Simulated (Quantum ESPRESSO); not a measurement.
# GaN under biaxial strain, [001] free, part 2 of 3

How do the gap, the valleys and the masses of GaN change in a film strained to its substrate, grown along [001]? The cell was relaxed beforehand at this level; its volume lies 2.9 % over that of the starting entry.

Quantum ESPRESSO 7.5; DFT PBE, scalar-relativistic, plane waves, PseudoDojo norm-conserving pseudopotentials, table sr-pbe-0.4.1-standard.

So far, gap (eV): step 4 (band edges, strain +0 %) 1.57; step 6 (strain -0.005) 1.59; step 8 (strain 0.005) 1.51.

### 10. Band edges, strain -1 %

bands.in reads:

```
&control
  verbosity = 'high'
   calculation = 'bands'
   prefix = 'x'
   outdir = './tmp'
   pseudo_dir = './pseudo'
/
&system
  nbnd = 17
   ibrav = 0
   nat = 2
   ntyp = 2
   ecutwfc = 84.0
   occupations = 'smearing'
   smearing = 'gaussian'
   degauss = 0.001
/
&electrons
  diago_full_acc = .true.
  diago_thr_init = 1.0d-9
   conv_thr = 1.0d-10
   mixing_beta = 0.7
   electron_maxstep = 100
/
ATOMIC_SPECIES
 Ga     69.7230  Ga.upf
 N      14.0070  N.upf
CELL_PARAMETERS angstrom
     0.000000000    2.251988125    2.298200350
     2.251988125    0.000000000    2.298200350
     2.251988125    2.251988125    0.000000000
ATOMIC_POSITIONS crystal
 Ga     0.000000000   0.000000000   0.000000000
 N      0.250000000   0.250000000   0.250000000
K_POINTS crystal
 106
   0.000000000  0.000000000  0.000000000 1
   0.000000000  0.002867320  0.002867320 1
   0.002867320  0.000000000  0.002867320 1
   0.002926160  0.002926160  0.000000000 1
   0.002027502  0.002027502  0.004055003 1
  -0.002027502  0.002027502  0.000000000 1
   0.002069107  0.004096609  0.002027502 1
  -0.002069107 -0.000041606  0.002027502 1
      [... 98 more points cut here ...]
```

Started as:

```
$ OMP_NUM_THREADS=1 mpirun -n 4 pw.x -nk 4 -in bands.in > bands.out
```

Output:

```text
[banner, memory and clock lines left out]
Program PWSCF v.7.5

     Atomic positions and unit cell read from directory:
     ./tmp/x.save/

     Message from routine setup:
     using ibrav=0 with symmetry is DISCOURAGED, use correct ibrav instead

     G-vector sticks info

     bravais-lattice index     =            0
     lattice parameter (alat)  =       6.0804  a.u.
     unit-cell volume          =     157.3065 (a.u.)^3
     number of atoms/cell      =            2
     number of atomic types    =            2
     number of electrons       =        18.00
[...]
k = 0.0041-0.0000 0.0000 (  2069 PWs)   bands (ev):

    -5.4533  -3.2623  -3.2440  -3.2440  -2.9641  -2.9593  10.2340  10.3292
[...]
29.2243

          k =-0.0000 0.0041 0.0000 (  2069 PWs)   bands (ev):

[...]
29.2243

          k = 0.0000-0.0000 0.0041 (  2073 PWs)   bands (ev):

[...]
29.2243

     [... levels at further points cut ...]
          k = 0.0089-0.0089-0.0089 (  2061 PWs)   bands (ev):

    -5.4517  -3.2620  -3.2438  -3.2435  -2.9641  -2.9593  10.2231  10.3140
    10.3292  11.9589  20.5132  20.5233  20.5757  27.6791  28.5225  29.1672
    29.1835

     XML data file, pseudopotentials, collected wavefunctions
```

It took 8.7 s on 4 MPI ranks of Arm Neoverse V2, shared host; peak memory 0.19 GiB.

Principal masses from central differences at 0.008 and 0.03 1/Å; none where several bands meet, where no mass tensor could be fitted or where the gap at the point is too small for a parabola; 0.04 and 0.08 1/Å away from Γ, extrapolated to zero step, since the plane-wave count jumps with k. Band extrema:

| band | point | k1 | k2 | k3 | valleys in the zone | degeneracy | E - E_VBM (eV) | direct gap there (eV) | m1 (m_e) | m2 (m_e) | m3 (m_e) | DOS mass of one valley (m_e) | conductivity mass (m_e) | non-parabolicity (1/eV) |
| --- | --- | --- | --- | --- | --- | --- | --- | --- | --- | --- | --- | --- | --- | --- |
| conduction | Γ | 0 | 0 | 0 | 1 | 1 | 1.605 | 1.605 | 0.147 | 0.147 | 0.152 | 0.149 | 0.149 | - |
| valence | Γ | 0 | 0 | 0 | 1 | 2 | 0 | 1.605 | - | - | - | - | - | - |

The gap is 1.605 eV, +30 meV against the first member of the series.

### 11. Cell, strain +1 %

The cell differs from the one that the last finished run ended in (c 3.185 → 3.249 Å, α 60.3 → 59.7°, β 60.3 → 59.7°, γ 59.3 → 60.7°; other edges change by under 0.2 %).

scf.in reads:

```
&control
   calculation = 'scf'
   prefix = 'x'
   outdir = './tmp'
   pseudo_dir = './pseudo'
   tprnfor = .true.
   tstress = .true.
/
&system
   ibrav = 0
   nat = 2
   ntyp = 2
   ecutwfc = 84.0
   occupations = 'smearing'
   smearing = 'gaussian'
   degauss = 0.001
/
&electrons
   conv_thr = 1.0d-10
   mixing_beta = 0.7
   electron_maxstep = 100
/
ATOMIC_SPECIES
 Ga     69.7230  Ga.upf
 N      14.0070  N.upf
CELL_PARAMETERS angstrom
     0.000000000    2.297482835    2.250957874
     2.297482835    0.000000000    2.250957874
     2.297482835    2.297482835    0.000000000
ATOMIC_POSITIONS crystal
 Ga     0.000000000   0.000000000   0.000000000
 N      0.250000000   0.250000000   0.250000000
K_POINTS automatic
 8 8 8 0 0 0
```

Started as:

```
$ OMP_NUM_THREADS=1 mpirun -n 4 pw.x -nk 4 -in scf.in > scf.out
```

Output:

```text
[banner, memory and clock lines left out]
Program PWSCF v.7.5

     Message from routine setup:
     using ibrav=0 with symmetry is DISCOURAGED, use correct ibrav instead

     G-vector sticks info

     bravais-lattice index     =            0
     lattice parameter (alat)  =       6.0781  a.u.
     unit-cell volume          =     160.3609 (a.u.)^3
     number of atoms/cell      =            2
     number of atomic types    =            2
[...]
Total force =     0.000000     Total SCF correction =     0.000000

     Computing stress (Cartesian axis) and pressure

          total   stress  (Ry/bohr**3)                   (kbar)     P=      -16.00
  -0.00016304  -0.00000000   0.00000000          -23.98       -0.00        0.00
  -0.00000000  -0.00016304   0.00000000           -0.00      -23.98        0.00
   0.00000000   0.00000000  -0.00000022            0.00        0.00       -0.03

     XML data file, charge density, pseudopotentials, collected wavefunctions
[key lines of the parts left out:]
!    total energy              =    -173.76029022 Ry
the Fermi energy is    10.7827 ev
convergence has been achieved in  11 iterations
```

Elapsed: 6.5 s, on 4 MPI ranks; peak memory 0.19 GiB; 26 s of CPU time.

With a free strain of -1.04 %, built into this cell, the stress on the free axis is gone.

### 12. Band edges, strain +1 %

bands.in reads:

```
&control
  verbosity = 'high'
   calculation = 'bands'
   prefix = 'x'
   outdir = './tmp'
   pseudo_dir = './pseudo'
/
&system
  nbnd = 17
   ibrav = 0
   nat = 2
   ntyp = 2
   ecutwfc = 84.0
   occupations = 'smearing'
   smearing = 'gaussian'
   degauss = 0.001
/
&electrons
  diago_full_acc = .true.
  diago_thr_init = 1.0d-9
   conv_thr = 1.0d-10
   mixing_beta = 0.7
   electron_maxstep = 100
/
ATOMIC_SPECIES
 Ga     69.7230  Ga.upf
 N      14.0070  N.upf
CELL_PARAMETERS angstrom
     0.000000000    2.297482835    2.250957874
     2.297482835    0.000000000    2.250957874
     2.297482835    2.297482835    0.000000000
ATOMIC_POSITIONS crystal
 Ga     0.000000000   0.000000000   0.000000000
 N      0.250000000   0.250000000   0.250000000
K_POINTS crystal
 106
   0.000000000  0.000000000  0.000000000 1
   0.000000000  0.002925246  0.002925246 1
   0.002925246  0.000000000  0.002925246 1
   0.002866009  0.002866009  0.000000000 1
   0.002068461  0.002068461  0.004136923 1
  -0.002068461  0.002068461  0.000000000 1
   0.002026574  0.004095035  0.002068461 1
  -0.002026574  0.000041887  0.002068461 1
      [... 98 more points cut here ...]
```

Started as:

```
$ OMP_NUM_THREADS=1 mpirun -n 4 pw.x -nk 4 -in bands.in > bands.out
```

Output:

```text
[banner, memory and clock lines left out]
Program PWSCF v.7.5

     Atomic positions and unit cell read from directory:
     ./tmp/x.save/

     Message from routine setup:
     using ibrav=0 with symmetry is DISCOURAGED, use correct ibrav instead

     G-vector sticks info

     bravais-lattice index     =            0
     lattice parameter (alat)  =       6.0781  a.u.
     unit-cell volume          =     160.3609 (a.u.)^3
     number of atoms/cell      =            2
     number of atomic types    =            2
     number of electrons       =        18.00
[...]
k = 0.0041 0.0000-0.0000 (  2093 PWs)   bands (ev):

    -5.5970  -3.5409  -3.5409  -3.5239  -3.2666  -3.2622   9.9666   9.9681
[...]
29.0009

          k = 0.0000 0.0041-0.0000 (  2093 PWs)   bands (ev):

[...]
29.0009

          k =-0.0000 0.0000 0.0041 (  2093 PWs)   bands (ev):

[...]
28.9886

     [... levels at further points cut ...]
          k = 0.0089-0.0089-0.0089 (  2093 PWs)   bands (ev):

    -5.5955  -3.5407  -3.5404  -3.5236  -3.2666  -3.2622   9.9479   9.9666
    10.0486  11.5346  20.0739  20.1305  20.1367  27.1196  28.2722  28.3118
    28.9545

     XML data file, pseudopotentials, collected wavefunctions
```

Elapsed: 9.1 s, on 4 MPI ranks; peak memory 0.19 GiB.

Principal masses from central differences at 0.008 and 0.03 1/Å; none where several bands meet, where no mass tensor could be fitted or where the gap at the point is too small for a parabola; 0.04 and 0.08 1/Å away from Γ, extrapolated to zero step, since the plane-wave count jumps with k; none for the valence maximum, since another band lies close below it and the curvature changes within a few kT or between the two step lengths. Band extrema:

| band | point | k1 | k2 | k3 | valleys in the zone | degeneracy | E - E_VBM (eV) | direct gap there (eV) | m1 (m_e) | m2 (m_e) | m3 (m_e) | DOS mass of one valley (m_e) | conductivity mass (m_e) | non-parabolicity (1/eV) |
| --- | --- | --- | --- | --- | --- | --- | --- | --- | --- | --- | --- | --- | --- | --- |
| conduction | Γ | 0 | 0 | 0 | 1 | 1 | 1.453 | 1.453 | 0.135 | 0.141 | 0.141 | 0.139 | 0.139 | - |
| valence | Γ | 0 | 0 | 0 | 1 | 1 | 0 | 1.453 | - | - | - | - | - | - |

The gap is 1.453 eV, -122 meV against the first member of the series.

### 13. Cell, strain -1.5 %

The cell differs from the one that the last finished run ended in (c 3.249 → 3.169 Å, α 59.7 → 60.5°, β 59.7 → 60.5°, γ 60.7 → 59.0°; other edges change by under 0.2 %).

Changes to scf.in since step 11:

```diff
@@ -26,5 +26,5 @@
 CELL_PARAMETERS angstrom
-     0.000000000    2.297482835    2.250957874
-     2.297482835    0.000000000    2.250957874
-     2.297482835    2.297482835    0.000000000
+     0.000000000    2.240614448    2.309576612
+     2.240614448    0.000000000    2.309576612
+     2.240614448    2.240614448    0.000000000
 ATOMIC_POSITIONS crystal
```

Started as:

```
$ OMP_NUM_THREADS=1 mpirun -n 4 pw.x -nk 4 -in scf.in > scf.out
```

Output:

```text
[banner, memory and clock lines left out]
Program PWSCF v.7.5

     Message from routine setup:
     using ibrav=0 with symmetry is DISCOURAGED, use correct ibrav instead

     G-vector sticks info

     bravais-lattice index     =            0
     lattice parameter (alat)  =       6.0808  a.u.
     unit-cell volume          =     156.4924 (a.u.)^3
     number of atoms/cell      =            2
     number of atomic types    =            2
[...]
Total force =     0.000000     Total SCF correction =     0.000000

     Computing stress (Cartesian axis) and pressure

          total   stress  (Ry/bohr**3)                   (kbar)     P=       26.34
   0.00026828   0.00000000  -0.00000000           39.47        0.00       -0.00
  -0.00000000   0.00026828   0.00000000           -0.00       39.47        0.00
  -0.00000000   0.00000000   0.00000069           -0.00        0.00        0.10

     XML data file, charge density, pseudopotentials, collected wavefunctions
[key lines of the parts left out:]
!    total energy              =    -173.75991882 Ry
the Fermi energy is    11.3203 ev
convergence has been achieved in  12 iterations
```

The job ended after 6.9 s (4 MPI ranks; peak memory 0.19 GiB; 27 s of CPU time).

With a free strain of +1.53 %, built into this cell, the stress on the free axis is gone.

### 14. Band edges, strain -1.5 %

bands.in reads:

```
&control
  verbosity = 'high'
   calculation = 'bands'
   prefix = 'x'
   outdir = './tmp'
   pseudo_dir = './pseudo'
/
&system
  nbnd = 17
   ibrav = 0
   nat = 2
   ntyp = 2
   ecutwfc = 84.0
   occupations = 'smearing'
   smearing = 'gaussian'
   degauss = 0.001
/
&electrons
  diago_full_acc = .true.
  diago_thr_init = 1.0d-9
   conv_thr = 1.0d-10
   mixing_beta = 0.7
   electron_maxstep = 100
/
ATOMIC_SPECIES
 Ga     69.7230  Ga.upf
 N      14.0070  N.upf
CELL_PARAMETERS angstrom
     0.000000000    2.240614448    2.309576612
     2.240614448    0.000000000    2.309576612
     2.240614448    2.240614448    0.000000000
ATOMIC_POSITIONS crystal
 Ga     0.000000000   0.000000000   0.000000000
 N      0.250000000   0.250000000   0.250000000
K_POINTS crystal
 106
   0.000000000  0.000000000  0.000000000 1
   0.000000000  0.002852839  0.002852839 1
   0.002852839  0.000000000  0.002852839 1
   0.002940644  0.002940644  0.000000000 1
   0.002017262  0.002017262  0.004034523 1
  -0.002017262  0.002017262  0.000000000 1
   0.002079350  0.004096611  0.002017262 1
  -0.002079350 -0.000062088  0.002017262 1
      [... 98 more points cut here ...]
```

Started as:

```
$ OMP_NUM_THREADS=1 mpirun -n 4 pw.x -nk 4 -in bands.in > bands.out
```

Output:

```text
[banner, memory and clock lines left out]
Program PWSCF v.7.5

     Atomic positions and unit cell read from directory:
     ./tmp/x.save/

     Message from routine setup:
     using ibrav=0 with symmetry is DISCOURAGED, use correct ibrav instead

     G-vector sticks info

     bravais-lattice index     =            0
     lattice parameter (alat)  =       6.0808  a.u.
     unit-cell volume          =     156.4924 (a.u.)^3
     number of atoms/cell      =            2
     number of atomic types    =            2
     number of electrons       =        18.00
[...]
k = 0.0041 0.0000 0.0000 (  2045 PWs)   bands (ev):

    -5.4131  -3.1919  -3.1640  -3.1640  -2.8842  -2.8769  10.2825  10.4283
[...]
29.4608

          k = 0.0000 0.0041 0.0000 (  2045 PWs)   bands (ev):

[...]
29.4608

          k = 0.0000-0.0000 0.0041 (  2045 PWs)   bands (ev):

[...]
29.4607

     [... levels at further points cut ...]
          k = 0.0089-0.0089-0.0089 (  2043 PWs)   bands (ev):

    -5.4115  -3.1916  -3.1638  -3.1636  -2.8842  -2.8769  10.2722  10.4126
    10.4283  12.0728  20.6226  20.6333  20.7125  27.8327  28.4378  29.3715
    29.4058

     XML data file, pseudopotentials, collected wavefunctions
```

Wall time 10 s (4 MPI ranks); peak memory 0.19 GiB.

Principal masses from central differences at 0.008 and 0.03 1/Å; none where several bands meet, where no mass tensor could be fitted or where the gap at the point is too small for a parabola; 0.04 and 0.08 1/Å away from Γ, extrapolated to zero step, since the plane-wave count jumps with k. Band extrema:

| band | point | k1 | k2 | k3 | valleys in the zone | degeneracy | E - E_VBM (eV) | direct gap there (eV) | m1 (m_e) | m2 (m_e) | m3 (m_e) | DOS mass of one valley (m_e) | conductivity mass (m_e) | non-parabolicity (1/eV) |
| --- | --- | --- | --- | --- | --- | --- | --- | --- | --- | --- | --- | --- | --- | --- |
| conduction | Γ | 0 | 0 | 0 | 1 | 1 | 1.621 | 1.621 | 0.149 | 0.149 | 0.156 | 0.151 | 0.151 | - |
| valence | Γ | 0 | 0 | 0 | 1 | 2 | 0 | 1.621 | - | - | - | - | - | - |

The gap is 1.621 eV, +46 meV against the first member of the series.

### 15. Cell, strain +1.5 %

The cell differs from the one that the last finished run ended in (c 3.169 → 3.265 Å, α 60.5 → 59.5°, β 60.5 → 59.5°, γ 59.0 → 61.0°; other edges change by under 0.2 %).

Changes to scf.in since step 13:

```diff
@@ -26,5 +26,5 @@
 CELL_PARAMETERS angstrom
-     0.000000000    2.240614448    2.309576612
-     2.240614448    0.000000000    2.309576612
-     2.240614448    2.240614448    0.000000000
+     0.000000000    2.308856512    2.238904015
+     2.308856512    0.000000000    2.238904015
+     2.308856512    2.308856512    0.000000000
 ATOMIC_POSITIONS crystal
```

Started as:

```
$ OMP_NUM_THREADS=1 mpirun -n 4 pw.x -nk 4 -in scf.in > scf.out
```

Output:

```text
[banner, memory and clock lines left out]
Program PWSCF v.7.5

     Message from routine setup:
     using ibrav=0 with symmetry is DISCOURAGED, use correct ibrav instead

     G-vector sticks info

     bravais-lattice index     =            0
     lattice parameter (alat)  =       6.0776  a.u.
     unit-cell volume          =     161.0853 (a.u.)^3
     number of atoms/cell      =            2
     number of atomic types    =            2
[...]
Total force =     0.000000     Total SCF correction =     0.000000

     Computing stress (Cartesian axis) and pressure

          total   stress  (Ry/bohr**3)                   (kbar)     P=      -23.70
  -0.00024108   0.00000000  -0.00000000          -35.46        0.00       -0.00
   0.00000000  -0.00024108  -0.00000000            0.00      -35.46       -0.00
   0.00000000  -0.00000000  -0.00000117            0.00       -0.00       -0.17

     XML data file, charge density, pseudopotentials, collected wavefunctions
[key lines of the parts left out:]
!    total energy              =    -173.75997048 Ry
the Fermi energy is    10.6829 ev
convergence has been achieved in  11 iterations
```

Run time: 6.8 s. Hardware: 4 MPI ranks; peak memory 0.19 GiB.

With a free strain of -1.57 %, built into this cell, the stress on the free axis is gone.

### 16. Band edges, strain +1.5 %

bands.in reads:

```
&control
  verbosity = 'high'
   calculation = 'bands'
   prefix = 'x'
   outdir = './tmp'
   pseudo_dir = './pseudo'
/
&system
  nbnd = 17
   ibrav = 0
   nat = 2
   ntyp = 2
   ecutwfc = 84.0
   occupations = 'smearing'
   smearing = 'gaussian'
   degauss = 0.001
/
&electrons
  diago_full_acc = .true.
  diago_thr_init = 1.0d-9
   conv_thr = 1.0d-10
   mixing_beta = 0.7
   electron_maxstep = 100
/
ATOMIC_SPECIES
 Ga     69.7230  Ga.upf
 N      14.0070  N.upf
CELL_PARAMETERS angstrom
     0.000000000    2.308856512    2.238904015
     2.308856512    0.000000000    2.238904015
     2.308856512    2.308856512    0.000000000
ATOMIC_POSITIONS crystal
 Ga     0.000000000   0.000000000   0.000000000
 N      0.250000000   0.250000000   0.250000000
K_POINTS crystal
 106
   0.000000000  0.000000000  0.000000000 1
   0.000000000  0.002939727  0.002939727 1
   0.002939727  0.000000000  0.002939727 1
   0.002850661  0.002850661  0.000000000 1
   0.002078701  0.002078701  0.004157402 1
  -0.002078701  0.002078701  0.000000000 1
   0.002015722  0.004094423  0.002078701 1
  -0.002015722  0.000062979  0.002078701 1
      [... 98 more points cut here ...]
```

Started as:

```
$ OMP_NUM_THREADS=1 mpirun -n 4 pw.x -nk 4 -in bands.in > bands.out
```

Output:

```text
[banner, memory and clock lines left out]
Program PWSCF v.7.5

     Atomic positions and unit cell read from directory:
     ./tmp/x.save/

     Message from routine setup:
     using ibrav=0 with symmetry is DISCOURAGED, use correct ibrav instead

     G-vector sticks info

     bravais-lattice index     =            0
     lattice parameter (alat)  =       6.0776  a.u.
     unit-cell volume          =     161.0853 (a.u.)^3
     number of atoms/cell      =            2
     number of atomic types    =            2
     number of electrons       =        18.00
[...]
k = 0.0041-0.0000-0.0000 (  2085 PWs)   bands (ev):

    -5.6293  -3.6107  -3.6107  -3.5856  -3.3392  -3.3327   9.8830   9.8845
[...]
28.8589

          k =-0.0000 0.0041-0.0000 (  2085 PWs)   bands (ev):

[...]
28.8589

          k =-0.0000 0.0000 0.0041 (  2085 PWs)   bands (ev):

[...]
28.8497

     [... levels at further points cut ...]
          k = 0.0089-0.0089-0.0089 (  2085 PWs)   bands (ev):

    -5.6278  -3.6105  -3.6102  -3.5852  -3.3392  -3.3327   9.8646   9.8830
    10.0065  11.4344  19.9592  20.0456  20.0515  26.9913  28.0617  28.1061
    28.9326

     XML data file, pseudopotentials, collected wavefunctions
```

Elapsed: 9.3 s, on 4 MPI ranks; peak memory 0.19 GiB; 37 s of CPU time.

Principal masses from central differences at 0.008 and 0.03 1/Å; none where several bands meet, where no mass tensor could be fitted or where the gap at the point is too small for a parabola; 0.04 and 0.08 1/Å away from Γ, extrapolated to zero step, since the plane-wave count jumps with k. Band extrema:

| band | point | k1 | k2 | k3 | valleys in the zone | degeneracy | E - E_VBM (eV) | direct gap there (eV) | m1 (m_e) | m2 (m_e) | m3 (m_e) | DOS mass of one valley (m_e) | conductivity mass (m_e) | non-parabolicity (1/eV) |
| --- | --- | --- | --- | --- | --- | --- | --- | --- | --- | --- | --- | --- | --- | --- |
| conduction | Γ | 0 | 0 | 0 | 1 | 1 | 1.393 | 1.393 | 0.131 | 0.139 | 0.139 | 0.136 | 0.136 | - |
| valence | Γ | 0 | 0 | 0 | 1 | 1 | 0 | 1.393 | 0.136 | 0.896 | 0.896 | 0.478 | 0.313 | - |

The gap is 1.393 eV, -181 meV against the first member of the series.

(Part 2 of 3 ends here.)

[Launcher and loader lines and one remark on files are left out of these logs.]

[Logs are printed without paths, hosts, clocks, repeated set-up lines and the standing remarks that a program may print on its own settings, such as how far it seeks lower states.]

[Hosts, paths, dates, database ids (printed as entryN), source tags and the programs' standing remarks are cut or masked in the printed files.]
